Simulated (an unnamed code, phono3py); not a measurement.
Records of electronic-structure calculations.

```xyz
3
Lattice="0.000 3.591 3.591 3.591 0.000 3.591 3.591 3.591 0.000" Properties=species:S:1:pos:R:3 pbc="T T T" subject="SrCl2 (Fm-3m): thermal conductivity with phono3py" method="DFT RPBE, scalar-relativistic, plane waves, PAW; phono3py on the unnamed code's force constants (and 1 further level or step)" program="phono3py 4.10.0 and the unnamed code" settings_of_one_run="third order supercell 2×2×2, 4×4×4 supercell, pair cutoff 3.741 Å, dipole term on, q-mesh of the transport sums 15×15×15, isotopes natural, solver RTA, delta function tetrahedron" cost="21 runs, 11 min in all on 4 threads of Arm Neoverse V1, shared host (the runs of this entry)" notes="The last step of the mesh series (23 to 29) moves κ at 300 K by +1.7 %, while the coarsest mesh gives 51 % of the densest value. A measured thermal conductivity near room temperature is 2.3 W/m/K (arXiv:1611.05481); the calculated 0.916 W/m/K differs by -60 %. The relaxed cell is 9 % larger in volume than the database cell, which softens most phonons and usually lowers κ; no run here tested that. Missing scattering can’t explain a value that is too low; the supercell, the cutoff, the meshes, the functional and the use of 0 K frequencies can." kappa_at_300_k_rta_natural_isotopes_mesh_15x15x15="0.958 W/m/K" kappa_at_300_k_rta_pure_mesh_15x15x15="0.962 W/m/K" kappa_at_300_k_lbte_mesh_11x11x11="0.916 W/m/K" kappa_at_300_k_with_coherences_mesh_15x15x15="1.20 W/m/K" kappa_at_300_k_no_dipole_term_mesh_15x15x15="0.952 W/m/K"
Sr    0.000    0.000    0.000
Cl    1.795    1.795    1.795
Cl    5.386    5.386    5.386
```

[Logs are printed without paths, hosts, clocks, repeated set-up lines and the standing remarks that a program may print on its own settings, such as how far it seeks lower states.]

[Hosts, paths, dates, database ids (printed as entryN), source tags and the programs' standing remarks are cut or masked in the printed files.]

[A step with changed settings may run another functional than the one named; its input shows which.]

[Pressures of single members of a volume series are the stress at the run's cutoff; with an incomplete basis they can lie off −dE/dV of the same runs, and they are not shown converged.]
